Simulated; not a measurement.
# The complex V_Al-H4 in AlP (F-43m) at charge 0, part 3 of 3

Aim: the structure, spin and electronic states of V_Al-H4 in AlP (F-43m) with charge 0. The model is a cell of 64 host atoms with 1 Al taken out and 4 H put in.

Plane-wave PAW DFT, PBE; relaxation and single points of a defect supercell.

So far. Step 3 (Single point on the relaxed structure): Under PBE at the first k-point of a 2×2×2 shifted mesh, the highest filled state is spin up, spread over 61 of 67 atoms, and the lowest empty one, 0.08 eV above it, is spin up, spread over 63 of 67 atoms.

## 4. A variation

Level of this step: plane-wave PAW DFT, PBE; relaxation of a defect supercell at fixed charge, one choice changed.

The first relaxation is repeated from another random start, with a change in its input.

The input, q0_M1.try0/input.yaml:

```yaml
crystal:
  lattice:
    - [11.01445076, 0.0, 0.0]
    - [0.0, 0.0, -11.01445076]
    - [0.0, 11.01445076, 0.0]
  atoms:
    - { symbol: Al, position: [0.0, 0.0, 0.0] }
    - { symbol: Al, position: [0.0, 0.25, 0.25] }
[... 5 atom lines left out ...]
    - { symbol: P, position: [0.375, 0.375, 0.375] }
[... 22 atom lines left out ...]
    - { symbol: P, position: [0.375, 0.625, 0.625] }
[... 10 atom lines left out ...]
    - { symbol: Al, position: [0.5, 0.25, 0.75] }
[... 1 atom line left out ...]
    - { symbol: Al, position: [0.75, 0.25, 0.5] }
[... 1 atom line left out ...]
    - { symbol: P, position: [0.625, 0.375, 0.625] }
[... 3 atom lines left out ...]
    - { symbol: Al, position: [0.5, 0.75, 0.25] }
    - { symbol: Al, position: [0.75, 0.5, 0.25] }
[... 1 atom line left out ...]
    - { symbol: P, position: [0.625, 0.625, 0.375] }
[... 10 atom lines left out ...]
    - { symbol: H, position: [0.450467, 0.450467, 0.450467] }
    - { symbol: H, position: [0.450467, 0.549533, 0.549533] }
    - { symbol: H, position: [0.549533, 0.450467, 0.549533] }
    - { symbol: H, position: [0.549533, 0.549533, 0.450467] }
  host:
    repeats: [2, 2, 2]
    atoms:
      - { symbol: Al, position: [0.0, 0.0, 0.0] }
      - { symbol: Al, position: [0.0, 0.5, 0.5] }
      # ... 6 more atoms of the perfect host
basis:
  ecutwfc: 420
  xc_grid: 2
hamiltonian:
  xc: pbe
kpoints:
  mp_grid: { grid: [1, 1, 1] }
magnetization:
  spin_polarized: true
  initial_magnetization: 1
  spin_locking: { lock_magnetization: hard }
scf:
  occupations: { method: fermi_dirac, width: 0.01 }
  max_iter: 100
output:
  forces: true
  charged_corrections:
    epsilon: 8.12
    static_epsilon: 10.38
    defect_position: [0.5, 0.5, 0.5]
relax:
  f_tol: 0.01
  max_steps: 40
  random_displacement: { amplitude: 0.1, seed: 6503 }
```

On the command line:

```console
dft run input.yaml --threads 4 --pin off --max-ram 7536MiB --backend cpu --events-out ev --progress --plain --runs-dir out
```

Numbers of over 12 decimals in the logs are rounded to 6 here.

Output:

```text
[...]
Crystal: 67 atoms, lattice volume = 1336.253 Å³
Basis set: ecut = 420 eV, 26001 PW (Γ), exchange–correlation on 150×150×150 points (8 copies of the dense FFT grid, shifted against one another)
Bands: 196, of which v1, the nominal top of the filled ones, is band 129 counted from 1 (128 counted from 0)
Symmetry: 1 space group operations
k-points: 1
[...]
Starting moments: Σ|m| = 1 μB on 67 of 67 sites
[...]
SCF iter   1: F=—  HF=-40950.881004 eV  |F-HF|=—  |Δ(HF+E_count)|=         —  Δρ=2.47e-2 (↑2.44e-2 ↓2.47e-2)  dr2=4.49e1  dr2_m=1.42e-2  M=1.000 μB ∫|m|=1.001 μB  β_m=0.30  ethr=3.10e-3  ⟨swp⟩=8.0  Hψ=2002  notcnv=0  defer=94
[...]
SCF iter  11: F=-40938.667330 eV  HF=-40938.667330 eV  |F-HF|=2.29e-8  |Δ(HF+E_count)|=   8.36e-9  Δρ=8.00e-7 (↑8.00e-7 ↓4.30e-7)  dr2=5.53e-8  dr2_m=1.22e-9  M=1.000 μB ∫|m|=1.185 μB  ethr=3.14e-10  ⟨swp⟩=3.5  Hψ=794  notcnv=0
SCF 1 converged in 11 iterations: F = -40938.667330 eV  dr2 = 5.53e-8
[...]
relax step   1: F+E_penalty+E_count = -40938.66733023 eV  Δ(F+E_penalty+E_count) = +0.000e0 eV  max|allowed force component| = 2.155e0 eV/Å  Δτ_max = 0.0000 Å  (11 SCF iters, dr2 threshold 2.50e-6 eV, accepted)
[...]
relax step   2: F+E_penalty+E_count = -40942.10224333 eV  Δ(F+E_penalty+E_count) = -3.435e0 eV  max|allowed force component| = 7.659e-1 eV/Å  Δτ_max = 0.1945 Å  (8 SCF iters, dr2 threshold 1.00e-4 eV, accepted)
[...]
relax step   5: F+E_penalty+E_count = -40942.83086993 eV  Δ(F+E_penalty+E_count) = -1.276e-2 eV  max|allowed force component| = 2.300e-2 eV/Å  Δτ_max = 0.0237 Å  (7 SCF iters, accepted)
[...]
relax step   8: F+E_penalty+E_count = -40942.83379568 eV  Δ(F+E_penalty+E_count) = -5.028e-4 eV  max|allowed force component| = 3.531e-3 eV/Å  Δτ_max = 0.0065 Å  (6 SCF iters, accepted)
NSCF: frozen V_eff on 1 k-points
[...]
SCF converged after 6 iterations
[...]
Magnetization: 1.0000 μB (129.0000 up, 128.0000 down)
Absolute magnetization: 1.1815 μB (∫|ρ↑−ρ↓|, with the PAW one-centre terms)
[...]
Per-site moments (μB) at R_I (Å): [(0.00345651, 0.981457), (0.0040824, 0.980196), (0.00351781, 0.978851), [... 64 left out ...]
Free energy (F): -40942.833796 eV
[...]
Internal energy: -40942.833683 eV  (E = F + TS)
E sigma→0 (E₀):  -40942.833739 eV
Entropy (-TS):   -0.000113 eV (-0.002 meV/atom)
Fermi energy:    6.329380 (↑ 6.329966, ↓ 5.558093) eV
[...]
--- Forces (eV/Å), atoms counted from 1 ---
  atom   1  Al     0.00131898     0.00156103     0.00197308
  atom   2  Al     0.00086808    -0.00156197     0.00034630
  [... 5 atoms left out ...]
  atom   8  P      0.00078756     0.00159291    -0.00119802
  [... 22 atoms left out ...]
  atom  31  P      0.00150102    -0.00265118     0.00300350
  [... 10 atoms left out ...]
  atom  42  Al     0.00090015    -0.00120001    -0.00243553
  [... 1 atom left out ...]
  atom  44  Al     0.00121467    -0.00046167     0.00139735
  [... 1 atom left out ...]
  atom  46  P     -0.00349598     0.00055243    -0.00126038
  [... 6 atoms left out ...]
  atom  53  P      0.00054702     0.00180931     0.00023576
  [... 10 atoms left out ...]
  atom  64  H      0.00104860    -0.00182532     0.00252085
  atom  65  H     -0.00130984     0.00143751    -0.00101457
  atom  66  H      0.00226602    -0.00032884     0.00085851
  atom  67  H     -0.00079429    -0.00112841    -0.00058095
  max |Σ_I F_I| component: 3.45e-6 eV/Å
--- Band table (eV) ---
[...]
--- Relaxed structure (8 steps of the walk, 6 accepted, 0 SCFs on fresh bases) ---
  F+E_penalty+E_count = -40942.83379568 eV   max|allowed force component| = 3.531e-3 eV/Å
  atoms:
    - { symbol: Al, position: [0.000283, -0.000694, 0.000400] }
    - { symbol: Al, position: [0.000172, 0.249984, 0.251134] }
    [... 5 atoms left out ...]
    - { symbol: P, position: [0.362073, 0.361713, 0.362744] }
    [... 22 atoms left out ...]
    - { symbol: P, position: [0.359955, 0.639722, 0.640701] }
    [... 10 atoms left out ...]
    - { symbol: Al, position: [0.497918, 0.245384, 0.756080] }
    [... 1 atom left out ...]
    - { symbol: Al, position: [0.754065, 0.245533, 0.497606] }
    [... 1 atom left out ...]
    - { symbol: P, position: [0.637901, 0.361611, 0.638594] }
    [... 6 atoms left out ...]
    - { symbol: P, position: [0.637990, 0.637434, 0.362753] }
    [... 10 atoms left out ...]
    - { symbol: H, position: [0.435870, 0.436174, 0.437050] }
    - { symbol: H, position: [0.434300, 0.565576, 0.566416] }
    - { symbol: H, position: [0.563423, 0.435769, 0.564666] }
    - { symbol: H, position: [0.563989, 0.563169, 0.437042] }
```

The job ended after 70 s (4 threads of Arm Neoverse V2, shared host; peak memory 1.7 GiB).

The change under test: another random start. Keys that steer the run, such as step limits, occupations and the start, can differ too, as the input shows.

The steps of the relaxation:

| step | energy less that of the first step (eV) | largest force component (eV/Å) |
| --- | --- | --- |
| 1 | 0.0000 | 2.1549 |
| 2 | -3.4349 | 0.7659 |
| 3 | -4.1508 | 0.1038 |
| 4 | -3.9261 | 0.4083 |
| 5 | -4.1635 | 0.0230 |
| 6 | -4.1660 | 0.0177 |
| 7 | -4.1632 | 0.0574 |
| 8 | -4.1665 | 0.0035 |

Relaxation steps 4, 7 were tried and not accepted.

The atoms that moved most (Å, from the sites as typed, ahead of the random displacement, the mean shift of all atoms taken out):

| atom | dx | dy | dz | length |
| --- | --- | --- | --- | --- |
| H65 | -0.174 | 0.175 | -0.177 | 0.304 |
| P31 | -0.162 | 0.161 | -0.163 | 0.281 |
| H66 | 0.157 | 0.155 | 0.161 | 0.273 |
| H67 | 0.163 | -0.159 | -0.151 | 0.273 |
| H64 | -0.157 | -0.159 | 0.157 | 0.273 |
| P46 | 0.146 | 0.138 | 0.147 | 0.249 |
| P53 | 0.147 | -0.146 | -0.137 | 0.249 |
| P8 | -0.138 | -0.146 | 0.146 | 0.249 |

With the change (another random start) the relaxation ends 0.000 eV below the first, level with it.

From the caveats of place-levels on the PBE run of this state at a 2×2×2 shifted mesh, each cut to its opening words:

- charge 0 (1 μB): a band-filling correction moves a carrier to the host's band edge, which changes its energy by -0.198 eV

The relaxation ends 62 meV an atom lower than the displaced start, with a largest force component of 0.0035 eV/Å.

## 5. Outcome

```json
{
 "charge": "0",
 "total moment": "1.00 μB, locked in the input",
 "energy gained in the first finished relaxation of this state as set up": "1.86 eV, from the start as set up",
 "largest displacement from the places given at the start": "0.30 Å",
 "atoms nearest to the centre": "H 1.21, H 1.22, H 1.22, H 1.25, P 2.63, P 2.63, P 2.64, P 2.67 Å",
 "highest filled state at the first k-point": "spin up, spread over 61 of 67 atoms",
 "lowest empty state at the first k-point": "0.08 eV above it, spin up, spread over 63 of 67 atoms"
}
```

In words: At charge 0 the cell relaxes by 1.86 eV from its start (a figure that depends in part on that start) in its first finished relaxation; after the last one (PBE) atoms stand up to 0.30 Å from the places given at the start; at the first k-point the highest filled state is spread over 61 of 67 atoms and the lowest empty one lies 0.08 eV above it. place-levels (PBE) holds charge 0 at 1 μB, and puts (+1/0) at 1.71 eV (with band filling) above the valence top, with a gap of 1.63 eV. The energy fell by 1.863 eV from the randomly displaced start; against the sites as typed, H67 ends farthest off, by 0.30 Å, once the mean shift is taken out. Under PBE at a 2×2×2 shifted mesh, the place-levels run that reads this state adds a band-filling term of -0.20 eV, which it does where it finds carriers beyond a band edge of the host. Under PBE the spin or a carrier reads as spread out; as far as it is, those hyperfine couplings shrink as the cell grows and aren't those of a centre alone. With the change (another random start) the relaxation ends 0.000 eV below the first, level with it. Keep in mind: PBE makes the gap too small and tends to spread out bound carriers.

[Logs are printed without paths, hosts, clocks, repeated set-up lines and the standing remarks that a program may print on its own settings, such as how far it seeks lower states.]

[Hosts, paths, dates, database ids (printed as entryN), source tags and the programs' standing remarks are cut or masked in the printed files.]

[A defect's name tells the site on which it was built; relaxed atoms can leave that site.]

[For some hosts the program warned that the k-mesh of the response run may be too coarse for force constants and the static dielectric constant; such warnings are not shown here.]
